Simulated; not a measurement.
## CdBr2 (layers cut from the bulk crystal): band gap by G0W0 on PBEsol

Aim: the quasiparticle gap of CdBr2 (layers cut from the bulk crystal), starting from PBEsol.

Main program and level: unnamed code; PBEsol, then G0W0 on it, plane waves, PAW.

Report form: the programs' logs are mostly left out.

## 1. Starting point

The cell holds 3 atoms: 2 Br and 1 Cd. Cell: a = 3.985 Å, b = 3.985 Å, c = 33.500 Å, α = 90.0°, β = 90.0°, γ = 120.0°. It derives from CdBr2. Vacuum lies along c.

The start is a generated structure, not a measured one. The default PAW set here is soft_2. Its files were made with PBE. The Coulomb interaction is cut off across the vacuum.

## 2. Relaxation

Gaps follow bond lengths, so the structure is brought to rest first.

This step: DFT, PBEsol-D3(BJ), plane waves, PAW.

Contents of input.yaml:

```yaml
crystal:
  lattice:
    - [3.985, 0.0, 0.0]
    - [-1.9925, 3.4511112341, 0.0]
    - [0.0, 0.0, 33.5]
  atoms:
    - { symbol: Br, position: [0.0, 0.0, 0.4531305952] }
    - { symbol: Cd, position: [0.33333333, 0.66666667, 0.5] }
    - { symbol: Br, position: [0.66666667, 0.33333333, 0.5468694048] }
  periodic: [true, true, false]
kpoints:
  mp_grid: { grid: [6, 6, 1] }
hamiltonian:
  xc: pbesol
  dispersion: d3bj
scf:
  occupations: { method: fermi_dirac, width: 0.02 }
relax:
  f_tol: 0.01
  max_steps: 100
  cell: {}
```

Started as:

```bash
> dft run input.yaml --threads 4 --pin off --max-ram 17510MiB --backend cpu --events-out ev --progress --plain --runs-dir out
```

It took 5.8 s on 4 threads of Arm Neoverse V2, shared host; peak memory 0.65 GiB.

Step by step:

| step | energy less that of the first step (eV) | largest force component (eV/Å) | volume (Å³) |
| --- | --- | --- | --- |
| 1 | 0.0000 | 0.1673 | 460.71 |
| 2 | -0.0082 | 0.1446 | 454.30 |
| 3 | -0.0140 | 0.0234 | 450.60 |
| 4 | -0.0156 | 0.0081 | 445.60 |
| 5 | -0.0156 | 0.0016 | 444.78 |
| 6* | -0.0152 | 0.0015 | 444.78 |

Relaxation steps marked * repeat the geometry before them on a plane-wave basis chosen anew for their cell, so energy and pressure can jump there.

Forces are held to the 12 operations that the run works with; a distortion that breaks them can't arise in this run.

| cell as run | before | after | change |
| --- | --- | --- | --- |
| a (Å) | 3.985 | 3.915 | -1.7 % |
| b (Å) | 3.985 | 3.915 | -1.7 % |

The relaxed structure:

```cif
data_structure
_symmetry_space_group_name_H-M 'P 1'
_symmetry_Int_Tables_number 1
_cell_length_a 3.9155
_cell_length_b 3.9155
_cell_length_c 33.5000
_cell_angle_alpha 90.000
_cell_angle_beta 90.000
_cell_angle_gamma 120.000
_cell_volume 444.78
loop_
_atom_site_label
_atom_site_type_symbol
_atom_site_fract_x
_atom_site_fract_y
_atom_site_fract_z
_atom_site_occupancy
Br1 Br 0.00000 0.00000 0.45298 1
Cd2 Cd 0.33333 0.66667 0.50000 1
Br3 Br 0.66667 0.33333 0.54702 1
```

## 3. Bands along the symmetry lines

Levels along a band path, at the cheap level, show where the edges lie and whether the meshes to come will hold them.

This step: DFT, PBEsol, plane waves, PAW.

The cell differs from the one that the last finished run ended in (c 33.500 → 29.500 Å).

Contents of input.yaml:

```yaml
crystal:
  lattice:
    - [3.9154684007, 0.0, 0.0]
    - [-1.9577342004, 3.3908951027, 0.0]
    - [0.0, 0.0, 29.5]
  atoms:
    - { symbol: Br, position: [0.0, 0.0, 0.446605206] }
    - { symbol: Cd, position: [0.3333333333, 0.6666666667, 0.5] }
    - { symbol: Br, position: [0.6666666667, 0.3333333333, 0.553394794] }
  periodic: [true, true, false]
kpoints:
  mp_grid: { grid: [6, 6, 1] }
  band_path:
    path:
      - [0, 0, 0]
      - [0.5, 0, 0]
      - [0.3333333333333, 0.3333333333333, 0]
      - [0, 0, 0]
    npoints: 10
hamiltonian:
  xc: pbesol
scf:
  occupations: { method: fermi_dirac, width: 0.02 }
  n_extra_bands: 5
output:
  eigenvalues: true
  forces: true
  stress: true
  write_density: true
  write_potential: true
  elf: true
  volumetric_format: npy
```

Elapsed: 2.7 s, on 4 threads; peak memory 0.6 GiB; 9.9 s of CPU time.

This step gave:

```
filled bands                    : 17
gap                             : 3.351 eV
valence top at                  : Γ
conduction bottom at            : Γ
least direct gap                : 3.351 eV
cell height                     : 29.5 Å
thickness between outer atoms   : 3.150 Å
ionisation potential (top face) : 7.097 eV
electron affinity (top face)    : 3.746 eV
```

The gap is direct, at Γ.

The electronic bands at the labelled points (eV, zero at the top of the highest nominally filled band):

| point | band 14 | band 15 | band 16 | band 17 | band 18 | band 19 | band 20 | band 21 |
| --- | --- | --- | --- | --- | --- | --- | --- | --- |
| Γ | -0.47 | -0.47 | 0.00 | 0.00 | 3.35 | 5.25 | 6.83 | 6.94 |
| halfway | -1.22 | -0.98 | -0.63 | -0.09 | 4.30 | 6.10 | 7.43 | 7.45 |
| M | -1.59 | -1.44 | -0.39 | -0.18 | 3.76 | 5.97 | 7.91 | 7.95 |
| halfway | -1.91 | -1.66 | -0.52 | -0.39 | 4.17 | 6.67 | 7.79 | 8.36 |
| K | -2.36 | -2.08 | -0.55 | -0.55 | 4.44 | 7.32 | 7.32 | 9.22 |
| halfway | -1.71 | -0.97 | -0.52 | -0.37 | 4.47 | 6.77 | 7.05 | 7.76 |
| Γ | -0.47 | -0.47 | 0.00 | 0.00 | 3.35 | 5.25 | 6.83 | 6.94 |

Electrostatic potential energy in the ca plane at fractional y = 0.000, with atoms of Br within 0.2 Å of it. With pseudopotentials it is smooth inside the atoms' cores, unlike the true potential.

Ten even steps from '0' (-33 eV) to '9' (0 eV), each cell a mean:
```
99999999999999999710002799999999999999999999
99999999999999999851016899999999999999999999
99999999999999999987778888899999999999999999
99999999999999999999998877888899999999999999
99999999999999999999998777787889999999999999
99999999999999999999998777888889999999999999
99999999999999999998888888888899999999999999
99999999999999999974357888999999999999999999
99999999999999999830004899999999999999999999
99999999999999999700001799999999999999999999
```
Columns run along c (16.0 Å, from fractional 0.20 to 0.74 of the cell; values clipped at the 3rd and 97th percentile), rows up along a (3.9 Å). Atoms in or near the plane, at fractional coordinates: Br at (0.45, 0.00).

Valence density in the ca plane at fractional y = 0.000, with atoms of Br within 0.2 Å of it. It is the smooth field of the valence electrons, not physical close to the nuclei.

Ten steps, logarithmic in the rise over the least value, from '0' (0.0 e/Å³) to '9' (1.1 e/Å³), each cell a mean:
```
00000000000000125799899753222221000000000000
00000000000000024689998654333332100000000000
00000000000000012467877655555543210000000000
00000000000000001245555566667664210000000000
00000000000000000123445677777765310000000000
00000000000000001234445666677764310000000000
00000000000000012356666555566654210000000000
00000000000000013578987654444432100000000000
00000000000000124799999753333321100000000000
00000000000000125899699753222211000000000000
```
Columns run along c (16.0 Å, from fractional 0.20 to 0.74 of the cell), rows up along a (3.9 Å). Atoms in or near the plane, at fractional coordinates: Br at (0.45, 0.00).

## 4. The quasiparticle correction

G0W0 replaces the xc potential by the self-energy, built once from these orbitals. Only a window of levels is corrected, while the sums run over the empty bands that the input names.

This step: G0W0 on PBEsol, plane waves, PAW.

input.yaml, the sections that differ from step 3:

```yaml
kpoints:
  mp_grid: { grid: [6, 6, 1] }
scf:
  occupations: { method: fixed }
  convergence: { dr2_threshold: 1.0e-10 }
gw:
  n_empty_bands: 466
  ecut_chi: 65.0
  qp_bands: [v2, c2]
  qp_kpoints: band_edges
  screening: { model: contour_deformation }
# crystal, hamiltonian: as in step 3
# output: removed
```

It took 2.4 min on 4 threads; peak memory 3 GiB.

This step gave:

```yaml
bands_summed: 483
plane_waves_in_the_screening_matrix: 501
q_points_in_the_mesh: 36
g0w0_gap_on_the_mesh: 5.578 eV
k_of_the_valence_top: 0, 0, 0
k_of_the_conduction_bottom: 0, 0, 0
starting_gap_on_the_mesh: 3.351 eV
z_at_the_valence_top: 0.7839
z_at_the_conduction_bottom: 0.8290
least_direct_g0w0_gap_on_the_computed_points: 5.578 eV
```

The gap on the mesh goes from 3.35 eV to 5.58 eV, a correction of +2.23 eV. Between the two edge states, bare exchange in place of the xc potential would open the gap by 7.47 eV, and correlation takes back 5.24 eV.

Limits: finite bands, cutoff and mesh; coarse mesh for a sheet; no spin-orbit coupling. v1 is the top filled band, c1 the lowest empty one. Levels before and after the correction, in eV, zero at the valence-band top of each column:

|  | conduction bottom | valence top |
| --- | --- | --- |
| Kohn-Sham | 3.35 | 0.00 |
| G0W0 | 5.58 | 0.00 |

|  | level | occupation | energy (eV) |
| --- | --- | --- | --- |
| Kohn-Sham | Γ v2-v1 | 2 | 0.000 |
| Kohn-Sham | Γ c1 | 0 | 3.351 |
| Kohn-Sham | Γ c2 | 0 | 5.247 |
| G0W0 | Γ v2-v1 | 2 | 0.000 |
| G0W0 | Γ c1 | 0 | 5.578 |
| G0W0 | Γ c2 | 0 | 7.381 |

The parts of the quasiparticle energy at the two band edges (eV; QP = start + Σx + Σc − Vxc):

| run | edge | start | Σx | Σc | Vxc | Z | QP |
| --- | --- | --- | --- | --- | --- | --- | --- |
| G0W0 | valence top | -7.10 | -21.54 | 2.32 | -18.13 | 0.78 | -8.20 |
| G0W0 | conduction bottom | -3.75 | -9.35 | -2.92 | -13.40 | 0.83 | -2.62 |

## 5. What spin-orbit coupling does to the gap

The many-body steps leave out spin-orbit coupling, so its effect is taken from a two-component run, with twice the bands.

This step: DFT, PBEsol with spin-orbit coupling, plane waves, PAW.

input.yaml, the sections that differ from step 4:

```yaml
kpoints:
  mp_grid: { grid: [6, 6, 1] }
  band_path:
    path: [[0.0, 0.0, 0.0], [0.5, 0.0, 0.0], [0.3333333333, 0.3333333333, 0.0]]
    npoints: 1
scf:
  occupations: { method: fixed }
  n_extra_bands: 10
magnetization:
  noncollinear: true
  spin_orbit: true
output:
  eigenvalues: true
  forces: true
  stress: true
# crystal, hamiltonian: as in step 4
# gw: removed
```

Wall time 8.9 s (4 threads); peak memory 1.3 GiB.

Numbers from this step:

```
gap                             : 3.194 eV
valence top at                  : Γ
conduction bottom at            : Γ
least direct gap                : 3.194 eV
cell height                     : 29.5 Å
thickness between outer atoms   : 3.150 Å
ionisation potential (top face) : 6.932 eV
electron affinity (top face)    : 3.738 eV
```

The gap stands −0.16 eV against PBEsol.

With spin-orbit coupling the PBEsol gap goes from 3.351 eV to 3.194 eV, a change of −0.157 eV, read at the same corners and edge points and on the mesh. Added to the G0W0 gap, 5.578 eV, it gives 5.421 eV.

## 6. What came out

| Item | Value |
| --- | --- |
| PBEsol gap | 3.35 eV, direct |
| G0W0 gap on the mesh | 5.58 eV, from k = Γ to k = Γ |
| with the spin-orbit change | 5.42 eV |
| GW settings | 6×6×1 mesh, 466 empty bands, screening to 65 eV |
| known limits | not at the basis limit; coarse mesh for a sheet |

The correction moves the gap on the mesh from 3.35 eV to 5.58 eV (+2.23 eV): the valence edge shifts by −1.10 eV and the conduction edge by +1.13 eV on the run's own scale; in a sheet such absolute shifts are far from their band limit. Z is 0.78 and 0.83 at the edges, as usual for well-defined quasiparticles. The GW step took 2.4 min, about 54 times the 2.7 s of the PBEsol step. The run is at finite bands, cutoff and mesh; with a second rung (209 bands and 36 eV gave 5.61 eV, 483 bands and 65 eV 5.58 eV), a line in one over the bands estimates the limit at 5.56 eV on this mesh. The mesh in the plane is coarse for a sheet; gap and any exciton binding can still move on denser ones.

[Paths, hosts, dates, memory and timing lines, banners, echoed tables and standing remarks are left out of the program output.]

[Logs are printed without paths, hosts, clocks, repeated set-up lines and the standing remarks that a program may print on its own settings, such as how far it seeks lower states.]

[Runs of the session that timed out or met a known fault of the program may be left out.]

[Cells called generated may have been cut or substituted from an entry of the Crystallography Open Database or the Materials Project.]

[Hosts, paths, dates, database ids (printed as entryN), source tags and the programs' standing remarks are cut or masked in the printed files.]
